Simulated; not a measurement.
# CaS (Oldhamite, Fm-3m): thermal expansion under pressure, part 2 of 3

Wanted: expansion, heat capacity and stiffness of CaS (Oldhamite) along isobars.

DFT RPBE, scalar-relativistic, plane waves, PAW.

So far. Step 2 (Probe on a coarse mesh): The start is under 3.0 GPa at this level and looks like an insulator or semiconductor on this mesh. Step 4 (Tight relaxation): The residual pressure is -0.0036 GPa, small enough for phonons.

The database entry behind the starting cell differs from later determinations by our own check (0.1 to 0.3 % short, probably kX units), so it need not match the best structure at ambient conditions.

## Step 6: Relaxation under pressure, pressure 2 GPa

The study at pressure needs a start near its own equilibrium, so the cell is first relaxed to that pressure.

input.yaml

```yaml
crystal:
  lattice:
    - [0.0, 2.893559135, 2.893559135]
    - [2.893559135, 0.0, 2.893559135]
    - [2.893559135, 2.893559135, 0.0]
  atoms:
    - { symbol: Ca, position: [0.0, 0.0, 0.0] }
    - { symbol: S, position: [0.5, 0.5, 0.5] }
kpoints:
  mp_grid: { grid: [8, 8, 8] }
hamiltonian:
  xc: rpbe
scf:
  occupations: { method: fixed }
output:
  forces: true
  stress: true
  eigenvalues: true
relax:
  adjacent_minimum: "off"
  f_tol: 0.001
  max_steps: 60
  cell: { stress_tol: 0.05, p_target: 2.0 }
```

Started as:

```bash
$ dft run input.yaml --threads 4 --pin off --max-ram 8192MiB --backend cpu --events-out ev --progress --plain --runs-dir out
```

Numbers of over 12 decimals in the logs are rounded to 6 here.

The program printed:

```text
[...]
Crystal: 2 atoms, lattice volume = 48.454 Å³
Basis set: ecut = 420 eV, 941 PW (Γ), exchange–correlation on 60×60×60 points (8 copies of the dense FFT grid, shifted against one another)
Bands: 12, of which v1, the nominal top of the filled ones, is band 8 counted from 1 (7 counted from 0)
Symmetry: 48 space group operations
[...]
k-points: 29 of 512
[...]
k-point 28: bands = [... 4 lower, -4.6029, 4.2219, 4.2219, 4.4544, 10.8587, 10.8587, 11.9921, 12.3729]
--- Relaxed structure (4 steps of the walk, 4 accepted, 1 SCFs on fresh bases) ---
[...]
cell:  # Å, volume = 46.7382 Å³
    - [0, 2.858999, 2.858999]
    - [2.858999, 0, 2.858999]
    - [2.858999, 2.858999, 0]
  atoms:
    - { symbol: Ca, position: [0, 0, 0] }
    - { symbol: S, position: [0.500000, 0.500000, 0.500000] }
[key lines of the parts left out:]
SCF converged after 5 iterations
Free energy (F): -2730.986466 eV
Fermi energy:    5.949295 eV
P = ⅓ Tr σ = 1.9982 GPa (19.982 kbar)
```

Run time: 1.9 s. Hardware: 4 threads of Arm Neoverse V1, shared host; peak memory 0.31 GiB.

Step by step:

| step | energy less that of the first step (eV) | largest force component (eV/Å) | pressure (GPa) | volume (Å³) |
| --- | --- | --- | --- | --- |
| 1 | 0.0000 | 0.0000 | 0.00 | 48.45 |
| 2 | 0.0235 | 0.0000 | 3.12 | 45.90 |
| 3 | 0.0097 | 0.0000 | 1.94 | 46.78 |
| 4 | 0.0103 | 0.0000 | 2.00 | 46.74 |
| 5* | 0.0104 | 0.0000 | 2.00 | 46.74 |

Relaxation steps marked * repeat the geometry before them on a plane-wave basis chosen anew for their cell, so energy and pressure can jump there.

The run keeps the 48 symmetry operations that it works with, so distortions that break them were not tested.

| conventional cell, symmetrised | before | after | change |
| --- | --- | --- | --- |
| a (Å) | 5.787 | 5.718 | -1.2 % |
| b (Å) | 5.787 | 5.718 | -1.2 % |
| c (Å) | 5.787 | 5.718 | -1.2 % |
| volume (Å³/atom) | 24.23 | 23.37 | -3.5 % |

Final coordinates:

```xyz
2
Lattice="0.0000 2.8590 2.8590 2.8590 0.0000 2.8590 2.8590 2.8590 0.0000" Properties=species:S:1:pos:R:3 pbc="T T T"
Ca    0.0000    0.0000    0.0000
S     2.8590    2.8590    2.8590
```

This step gave:

* pressure: 1.998 GPa
* gap on the k-mesh: 2.513 eV
* volume per atom: 23.37 Å³

The cell shrank by 3.5 % in volume.

## Step 7: The quasi-harmonic study, pressure 2 GPa

Thermal expansion follows from how the free energy of the vibrations (and of the electrons in a metal) changes with strain, so the program makes strained cells, their phonons and a fit in one run.

input.yaml

```yaml
crystal:
  lattice:
    - [0.0, 2.8589993497, 2.8589993497]
    - [2.8589993497, 0.0, 2.8589993497]
    - [2.8589993497, 2.8589993497, 0.0]
  atoms:
    - { symbol: Ca, position: [0.0, 0.0, 0.0] }
    - { symbol: S, position: [0.5, 0.5, 0.5] }
kpoints:
  mp_grid: { grid: [8, 8, 8] }
hamiltonian:
  xc: rpbe
scf:
  occupations: { method: fixed }
output:
  eigenvalues: true
phonons:
  method: dfpt
  qmesh: [4, 4, 4]
  temperatures: { t_max: 800.0, t_step: 50 }
  thermal_expansion: { pressure: 2.0 }
```

The program printed:

```text
[...]
Crystal: 2 atoms, lattice volume = 46.738 Å³
Basis set: ecut = 487.2 eV, 1139 PW (Γ), exchange–correlation on 60×60×60 points (8 copies of the dense FFT grid, shifted against one another)
Bands: 12, of which v1, the nominal top of the filled ones, is band 8 counted from 1 (7 counted from 0)
Symmetry: 48 space group operations
[...]
k-points: 29 of 512
[...]
SCF iter   1: F=—  HF=-2730.987189 eV  |F-HF|=—  |Δ(HF+E_count)|=         —  Δρ=2.40e-3  dr2=2.69e-3  ethr=1.77e-3  ⟨swp⟩=4.7  Hψ=1977  notcnv=0  defer=23
[...]
SCF iter   7: F=-2730.986903 eV  HF=-2730.986903 eV  |F-HF|=1.73e-11  |Δ(HF+E_count)|=   3.76e-9  Δρ=1.89e-7  dr2=1.57e-11  ethr=1.00e-12  ⟨swp⟩=6.1  Hψ=2368  notcnv=0
SCF 1 converged in 7 iterations: F = -2730.986903 eV  dr2 = 1.57e-11
[...]
relax step   1: F+E_penalty+E_count = -2730.98690287 eV  Δ(F+E_penalty+E_count) = +0.000e0 eV  max|allowed force component| = 4.635e-30 eV/Å  Δτ_max = 0.0000 Å  (7 SCF iters, accepted)
SCF converged after 7 iterations
Free energy (F): -2730.986903 eV
[...]
Internal energy: -2730.986903 eV  (E = F + TS)
E sigma→0 (E₀):  -2730.986903 eV
Fermi energy:    5.949327 eV
[...]
--- Stress (GPa, compression-positive) ---
        1.998328       0.000000       0.000000
        0.000000       1.998328      -0.000000
       -0.000000       0.000000       1.998328
  P = ⅓ Tr σ = 1.9983 GPa (19.983 kbar)
--- Band table (eV; the first three rows and the last of 29) ---
  k-point 0: bands = [... 4 lower, -5.3128, 5.9493, 5.9493, 5.9493, 10.2176, 10.2176, 10.2176, 10.2238]
  k-point 1: bands = [... 4 lower, -5.2104, 5.3188, 5.7355, 5.7355, 10.2172, 10.4388, 10.4388, 10.9670]
  k-point 2: bands = [... 4 lower, -4.9507, 4.1927, 5.3107, 5.3107, 10.3456, 11.0012, 11.0012, 12.1345]
  k-point 28: bands = [... 4 lower, -4.6029, 4.2220, 4.2220, 4.4544, 10.8587, 10.8587, 11.9921, 12.3728]
── thermal expansion: 3 new cells, 3 in all ──
thermal expansion: relaxation of cell 2
thermal expansion: relaxation of cell 3
── thermal expansion: 2 new cells, 5 in all ──
thermal expansion: relaxation of cell 4
thermal expansion: lower-state search of cell 4
thermal expansion: phonons of cell 4
thermal expansion: relaxation of cell 5
thermal expansion: phonons of cell 5
── thermal expansion: 5 new cells, 10 in all ──
thermal expansion: relaxation of cell 6
thermal expansion: relaxation of cell 7
thermal expansion: relaxation of cell 8
thermal expansion: relaxation of cell 9
thermal expansion: relaxation of cell 10
thermal expansion: phonons of cell 6
thermal expansion: phonons of cell 7
--- Relaxed structure (1 steps of the walk, 1 accepted, 0 SCFs on fresh bases) ---
  F+E_penalty+E_count = -2730.98690287 eV   max|allowed force component| = 4.635e-30 eV/Å
  atoms:
    - { symbol: Ca, position: [0.0, 0.0, 0.0] }
    - { symbol: S, position: [0.5, 0.5, 0.5] }
--- Thermal expansion: 10 cells in 3 rounds, 2 GPa ---
  no lower state was reached at cell 4
  without vibrations: a 4.04320, b 4.04320, c 4.04320 Å, V 46.7369 Å³, B 59.63 GPa
  at 0 K: a 4.05175, b 4.05175, c 4.05175 Å, V 47.0340 Å³, B 58.66 GPa
  zero-point expansion: a +0.211, b +0.211, c +0.211, V +0.636 %
      T/K        a/Å        b/Å        c/Å       V/Å³ | expansion of a, b, c, V (1e-6/K)   | that of V in the mean from 25 °C | C_P, C_V (J/mol K of the cell) | B_T, B_S (GPa)
     0.00    4.05175    4.05175    4.05175    47.0340 |    0.00    0.00    0.00    0.00 |   27.33 |     0.000     0.000 |    58.66    58.66
   100.00    4.05290    4.05290    4.05290    47.0743 |    7.94    7.94    7.94   23.81 |   36.84 |    27.845    27.752 |    58.25    58.45
   200.00    4.05733    4.05733    4.05733    47.2288 |   12.84   12.84   12.84   38.53 |   41.17 |    42.908    42.426 |    57.14    57.79
   298.15    4.06281    4.06281    4.06281    47.4204 |   14.45   14.45   14.45   43.35 |       - |    47.238    46.343 |    55.93    57.01
   350.00    4.06591    4.06591    4.06591    47.5291 |   14.96   14.96   14.96   44.89 |   44.20 |    48.409    47.293 |    55.28    56.58
   450.00    4.07216    4.07216    4.07216    47.7486 |   15.72   15.72   15.72   47.17 |   45.58 |    49.868    48.314 |    53.99    55.72
   550.00    4.07870    4.07870    4.07870    47.9790 |   16.36   16.36   16.36   49.09 |   46.77 |    50.857    48.840 |    52.66    54.83
   650.00    4.08551    4.08551    4.08551    48.2196 |   16.98   16.98   16.98   50.94 |   47.90 |    51.656    49.145 |    51.29    53.91
   750.00    4.09258    4.09258    4.09258    48.4703 |   17.60   17.60   17.60   52.81 |   49.00 |    52.382    49.336 |    49.88    52.96
   800.00    4.09622    4.09622    4.09622    48.5997 |   17.93   17.93   17.93   53.79 |   49.55 |    52.736    49.406 |    49.16    52.48
  the static fit leaves 0.000 meV an atom of the energies and, of the stresses, 0.000 GPa of each cell's largest along a strain (root mean squares over the cells), whose Pulay part it has at -0.004 GPa
  vibrations' free energy: its fit passes through its cells
  the electrons' free energy at temperature is not in it: every band gap is over 0.83 eV
  free energies summed between the sampled wave vectors
  estimated error of the fitted expansion in any direction: up to 0.028e-6/K, at 800 K, with few degrees of freedom (an estimate, not a bound: it was exceeded on models of known expansion)
  by sums over the sampled wave vectors an expansion of the volume parts by up to 0.21e-6/K
  by a static energy of one degree less an expansion of the volume parts by up to 0.05e-6/K
  band gaps on the cells' k-points are 2.445 to 2.656 eV
```

It took 6.5 min on 4 threads; peak memory 1.1 GiB; 25 min of CPU time.

This step gave:

```
volume expansion coefficient at 298 K            : 43.35 1e-6/K
C_P at 298 K                                     : 23.62 J/mol-atom/K
entropy at 298 K                                 : 29.26 J/mol-atom/K
isothermal bulk modulus at 298 K                 : 55.93 GPa
Grüneisen parameter at 298 K                     : 1.494
volume at 298 K                                  : 23.71 Å³/atom
principal linear expansion coefficients at 298 K : 14.45, 14.45, 14.45 1e-6/K
```

Strained cells of the study; zero-point energy where phonons were solved; the pressures are stresses at a fixed cutoff and can carry an offset from the finite basis. Expansion cells, by row:

| cell | \|a\| (Å) | \|b\| (Å) | \|c\| (Å) | V (Å³/atom) | E - E_lowest (meV/atom) | pressure, compression positive (GPa) | gap (eV) | zero-point energy (meV/atom) |
| --- | --- | --- | --- | --- | --- | --- | --- | --- |
| 1 | 4.043 | 4.043 | 4.043 | 23.37 | 5.17 | 1.994 | 2.513 | - |
| 2 | 4.076 | 4.076 | 4.076 | 23.93 | 0.565 | 0.635 | 2.563 | - |
| 3 | 4.011 | 4.011 | 4.011 | 22.82 | 14.58 | 3.488 | 2.459 | - |
| 4 | 4.043 | 4.043 | 4.043 | 23.37 | 5.123 | 1.985 | 2.513 | 36 |
| 5 | 4.064 | 4.064 | 4.064 | 23.73 | 1.713 | 1.119 | 2.545 | 35.18 |
| 6 | 4.09 | 4.09 | 4.09 | 24.19 | 0 | 0.073 | 2.583 | 34.12 |
| 7 | 4.113 | 4.113 | 4.113 | 24.61 | 0.939 | -0.787 | 2.615 | 33.2 |
| 8 | 4.003 | 4.003 | 4.003 | 22.68 | 17.64 | 3.876 | 2.445 | - |
| 9 | 4.023 | 4.023 | 4.023 | 23.03 | 10.41 | 2.903 | 2.48 | - |
| 10 | 4.146 | 4.146 | 4.146 | 25.2 | 5.933 | -1.887 | 2.656 | - |

Quasi-harmonic; a, b, c are the run's own cell vectors. Expansion, by row:

| T (K) | a (Å) | b (Å) | c (Å) | alpha (deg) | beta (deg) | gamma (deg) | cell volume (Å³/cell) | alpha_a (1e-6/K) | alpha_b (1e-6/K) | alpha_c (1e-6/K) | alpha_V (1e-6/K) | C_P (J/mol-atom/K) | C_V (J/mol-atom/K) | S (J/mol-atom/K) | B_T (GPa) | B_S (GPa) | Grueneisen | extrapolation | fit error (1e-6/K) |
| --- | --- | --- | --- | --- | --- | --- | --- | --- | --- | --- | --- | --- | --- | --- | --- | --- | --- | --- | --- |
| 0 | 4.052 | 4.052 | 4.052 | 60 | 60 | 60 | 47.03 | 0 | 0 | 0 | 0 | 0 | 0 | 0 | 58.66 | 58.66 | - | 0 | 0 |
| 50 | 4.052 | 4.052 | 4.052 | 60 | 60 | 60 | 47.04 | 2.15 | 2.15 | 2.15 | 6.44 | 4.362 | 4.36 | 1.479 | 58.61 | 58.63 | 1.226 | 0 | 0 |
| 100 | 4.053 | 4.053 | 4.053 | 60 | 60 | 60 | 47.07 | 7.94 | 7.94 | 7.94 | 23.81 | 13.92 | 13.88 | 7.654 | 58.25 | 58.45 | 1.417 | 0 | 0 |
| 150 | 4.055 | 4.055 | 4.055 | 60 | 60 | 60 | 47.14 | 11.18 | 11.18 | 11.18 | 33.54 | 18.98 | 18.84 | 14.38 | 57.72 | 58.14 | 1.459 | 0 | 0 |
| 200 | 4.057 | 4.057 | 4.057 | 60 | 60 | 60 | 47.23 | 12.84 | 12.84 | 12.84 | 38.53 | 21.45 | 21.21 | 20.22 | 57.14 | 57.79 | 1.476 | 0 | 0.01 |
| 250 | 4.06 | 4.06 | 4.06 | 60 | 60 | 60 | 47.32 | 13.82 | 13.82 | 13.82 | 41.45 | 22.81 | 22.47 | 25.16 | 56.53 | 57.4 | 1.486 | 0 | 0.01 |
| 298.1 | 4.063 | 4.063 | 4.063 | 60 | 60 | 60 | 47.42 | 14.45 | 14.45 | 14.45 | 43.35 | 23.62 | 23.17 | 29.26 | 55.93 | 57.01 | 1.494 | 0 | 0.01 |
| 300 | 4.063 | 4.063 | 4.063 | 60 | 60 | 60 | 47.42 | 14.47 | 14.47 | 14.47 | 43.41 | 23.64 | 23.19 | 29.4 | 55.91 | 57 | 1.494 | 0 | 0.01 |
| 350 | 4.066 | 4.066 | 4.066 | 60 | 60 | 60 | 47.53 | 14.96 | 14.96 | 14.96 | 44.89 | 24.2 | 23.65 | 33.09 | 55.28 | 56.58 | 1.502 | 0 | 0.01 |
| 400 | 4.069 | 4.069 | 4.069 | 60 | 60 | 60 | 47.64 | 15.37 | 15.37 | 15.37 | 46.1 | 24.61 | 23.95 | 36.35 | 54.64 | 56.16 | 1.509 | 0 | 0.01 |
| 450 | 4.072 | 4.072 | 4.072 | 60 | 60 | 60 | 47.75 | 15.72 | 15.72 | 15.72 | 47.17 | 24.93 | 24.16 | 39.27 | 53.99 | 55.72 | 1.516 | 0 | 0.01 |
| 500 | 4.075 | 4.075 | 4.075 | 60 | 60 | 60 | 47.86 | 16.05 | 16.05 | 16.05 | 48.15 | 25.2 | 24.31 | 41.91 | 53.33 | 55.28 | 1.522 | 0 | 0.01 |
| 550 | 4.079 | 4.079 | 4.079 | 60 | 60 | 60 | 47.98 | 16.36 | 16.36 | 16.36 | 49.09 | 25.43 | 24.42 | 44.32 | 52.66 | 54.83 | 1.529 | 0 | 0.01 |
| 600 | 4.082 | 4.082 | 4.082 | 60 | 60 | 60 | 48.1 | 16.67 | 16.67 | 16.67 | 50.02 | 25.64 | 24.51 | 46.55 | 51.98 | 54.37 | 1.536 | 0 | 0.01 |
| 650 | 4.086 | 4.086 | 4.086 | 60 | 60 | 60 | 48.22 | 16.98 | 16.98 | 16.98 | 50.94 | 25.83 | 24.57 | 48.61 | 51.29 | 53.91 | 1.544 | 0 | 0.01 |
| 700 | 4.089 | 4.089 | 4.089 | 60 | 60 | 60 | 48.34 | 17.29 | 17.29 | 17.29 | 51.87 | 26.01 | 24.62 | 50.53 | 50.59 | 53.44 | 1.551 | 0 | 0.02 |
| 750 | 4.093 | 4.093 | 4.093 | 60 | 60 | 60 | 48.47 | 17.6 | 17.6 | 17.6 | 52.81 | 26.19 | 24.67 | 52.33 | 49.88 | 52.96 | 1.559 | 0 | 0.02 |
| 800 | 4.096 | 4.096 | 4.096 | 60 | 60 | 60 | 48.6 | 17.93 | 17.93 | 17.93 | 53.79 | 26.37 | 24.7 | 54.02 | 49.16 | 52.48 | 1.566 | 0 | 0.03 |

Table of expansion coefficient by temperature; values in 1e-6/K:

| temperature (K) | volume | principal 1 |
| --- | --- | --- |
| 0 | 0 | 0 |
| 50 | 6.44 | 2.15 |
| 100 | 23.8 | 7.94 |
| 150 | 33.5 | 11.2 |
| 200 | 38.5 | 12.8 |
| 250 | 41.5 | 13.8 |
| 298 | 43.4 | 14.4 |
| 300 | 43.4 | 14.5 |
| 350 | 44.9 | 15.0 |
| 400 | 46.1 | 15.4 |
| 450 | 47.2 | 15.7 |
| 500 | 48.1 | 16.1 |
| 550 | 49.1 | 16.4 |
| 600 | 50.0 | 16.7 |
| 650 | 50.9 | 17.0 |
| 700 | 51.9 | 17.3 |
| 750 | 52.8 | 17.6 |
| 800 | 53.8 | 17.9 |

At 298 K the volume expansion is 43.4 × 10⁻⁶/K and B_T is 55.9 GPa. The program raised the cutoff to 487.2 eV by itself: with no cutoff typed, the study takes about 1.16 times the default for its relaxations and scales it with the volume for the phonons.

## Step 8: Relaxation under pressure, pressure 10 GPa

The study at pressure needs a start near its own equilibrium, so the cell is first relaxed to that pressure.

input.yaml

```yaml
crystal:
  lattice:
    - [0.0, 2.893559135, 2.893559135]
    - [2.893559135, 0.0, 2.893559135]
    - [2.893559135, 2.893559135, 0.0]
  atoms:
    - { symbol: Ca, position: [0.0, 0.0, 0.0] }
    - { symbol: S, position: [0.5, 0.5, 0.5] }
kpoints:
  mp_grid: { grid: [8, 8, 8] }
hamiltonian:
  xc: rpbe
scf:
  occupations: { method: fixed }
output:
  forces: true
  stress: true
  eigenvalues: true
relax:
  adjacent_minimum: "off"
  f_tol: 0.001
  max_steps: 60
  cell: { stress_tol: 0.05, p_target: 10.0 }
```

The program printed:

```text
[...]
Crystal: 2 atoms, lattice volume = 48.454 Å³
Basis set: ecut = 420 eV, 941 PW (Γ), exchange–correlation on 60×60×60 points (8 copies of the dense FFT grid, shifted against one another)
Bands: 12, of which v1, the nominal top of the filled ones, is band 8 counted from 1 (7 counted from 0)
Symmetry: 48 space group operations
[...]
k-points: 29 of 512
[...]
k-point 28: bands = [... 4 lower, -3.6361, 5.1844, 5.1844, 5.3914, 12.1261, 12.1261, 13.4846, 14.0077]
--- Relaxed structure (4 steps of the walk, 4 accepted, 1 SCFs on fresh bases) ---
[...]
cell:  # Å, volume = 41.9415 Å³
    - [0, 2.757644, 2.757644]
    - [2.757644, 0, 2.757644]
    - [2.757644, 2.757644, 0]
  atoms:
    - { symbol: Ca, position: [0, 0, 0] }
    - { symbol: S, position: [0.5, 0.5, 0.5] }
[key lines of the parts left out:]
SCF converged after 6 iterations
Free energy (F): -2730.817182 eV
Fermi energy:    7.117963 eV
P = ⅓ Tr σ = 9.9965 GPa (99.965 kbar)
```

Elapsed: 1.9 s, on 4 threads; peak memory 0.31 GiB; 6 s of CPU time.

The steps of the relaxation:

| step | energy less that of the first step (eV) | largest force component (eV/Å) | pressure (GPa) | volume (Å³) |
| --- | --- | --- | --- | --- |
| 1 | 0.0000 | 0.0000 | 0.00 | 48.45 |
| 2 | 0.1943 | 0.0000 | 10.51 | 41.71 |
| 3 | 0.1764 | 0.0000 | 9.90 | 41.99 |
| 4 | 0.1793 | 0.0000 | 10.00 | 41.94 |
| 5* | 0.1796 | 0.0000 | 10.00 | 41.94 |

Relaxation steps marked * repeat the geometry before them on a plane-wave basis chosen anew for their cell, so energy and pressure can jump there.

The run keeps the 48 symmetry operations that it works with, so distortions that break them were not tested.

| conventional cell, symmetrised | before | after | change |
| --- | --- | --- | --- |
| a (Å) | 5.787 | 5.515 | -4.7 % |
| b (Å) | 5.787 | 5.515 | -4.7 % |
| c (Å) | 5.787 | 5.515 | -4.7 % |
| volume (Å³/atom) | 24.23 | 20.97 | -13.4 % |

The relaxed structure:

```xyz
2
Lattice="0.0000 2.7576 2.7576 2.7576 0.0000 2.7576 2.7576 2.7576 0.0000" Properties=species:S:1:pos:R:3 pbc="T T T"
Ca    0.0000    0.0000    0.0000
S     2.7576    2.7576    2.7576
```

This step gave:

| Property | Result |
| --- | --- |
| pressure | 9.997 GPa |
| gap on the k-mesh | 2.234 eV |
| volume per atom | 20.97 Å³ |

The cell shrank by 13.4 % in volume.

(Continued in part 3 of 3.)

[Logs are printed without paths, hosts, clocks, repeated set-up lines and the standing remarks that a program may print on its own settings, such as how far it seeks lower states.]

[Hosts, paths, dates, database ids (printed as entryN), source tags and the programs' standing remarks are cut or masked in the printed files.]

[A step with changed settings may run another functional than the one named; its input shows which.]
